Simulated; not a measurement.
# Direct or indirect: TeMoS sheet (P3m1)

```
Te Mo S
1.0
     3.36717    0.00000    0.00000
    -1.68359    2.91606    0.00000
     0.00000    0.00000   30.48718
Te Mo S
1 1 1
Direct
  0.66667 0.33333 0.25825
  0.00000 0.00000 0.32069
  0.66667 0.33333 0.36897
```

Method: PBE, independent particles, without spin-orbit coupling, line width 0.05 eV (Gaussian). The band structure gives a fundamental gap of 1.00 eV. The spectrum of vertical transitions near the edge:

```json
{"E (eV)": "0.54", "absorbance (%), E ∥ xy": "0.00"}
{"E (eV)": "0.66", "absorbance (%), E ∥ xy": "0.00"}
{"E (eV)": "0.78", "absorbance (%), E ∥ xy": "0.00"}
{"E (eV)": "0.90", "absorbance (%), E ∥ xy": "0.00"}
{"E (eV)": "1.02", "absorbance (%), E ∥ xy": "0.00"}
{"E (eV)": "1.14", "absorbance (%), E ∥ xy": "0.00"}
{"E (eV)": "1.26", "absorbance (%), E ∥ xy": "0.00"}
{"E (eV)": "1.38", "absorbance (%), E ∥ xy": "1.84"}
{"E (eV)": "1.50", "absorbance (%), E ∥ xy": "5.99"}
{"E (eV)": "1.62", "absorbance (%), E ∥ xy": "7.06"}
{"E (eV)": "1.74", "absorbance (%), E ∥ xy": "10.33"}
{"E (eV)": "1.86", "absorbance (%), E ∥ xy": "15.66"}
{"E (eV)": "1.98", "absorbance (%), E ∥ xy": "11.06"}
{"E (eV)": "2.10", "absorbance (%), E ∥ xy": "6.46"}
{"E (eV)": "2.22", "absorbance (%), E ∥ xy": "6.00"}
{"E (eV)": "2.34", "absorbance (%), E ∥ xy": "15.16"}
{"E (eV)": "2.46", "absorbance (%), E ∥ xy": "16.90"}
{"E (eV)": "2.58", "absorbance (%), E ∥ xy": "18.47"}
{"E (eV)": "2.70", "absorbance (%), E ∥ xy": "23.83"}
```

**Question.** Is the gap direct or indirect, and about where do vertical transitions set in?

**Answer.** Indirect, by the band path, whose least direct gap is 1.40 eV. The curves fit this: they stay near zero above 1.00 eV and rise only from about 1.4 eV, though a forbidden direct transition would look alike. Lines are broadened by 0.05 eV, which spreads the edge, and phonons, which would give weak absorption from the fundamental gap up, are left out.

Note: cells built here by substitution need not match a known phase.

Measured cost of the runs behind these results (PBE, TeMoS, 3 atoms, k-mesh 9×9×1, cutoff 420 eV), all on 4 threads of Intel Xeon 6975P-C (Granite Rapids), shared host:

| run | dense mesh | wall time |
| --- | --- | --- |
| cell relaxation | – | 8.3 s |
| SCF and bands | – | 3.7 s |
| SCF and optical response | 18×18×1 | 30 s |

[Logs are printed without paths, hosts, clocks, repeated set-up lines and the standing remarks that a program may print on its own settings, such as how far it seeks lower states.]
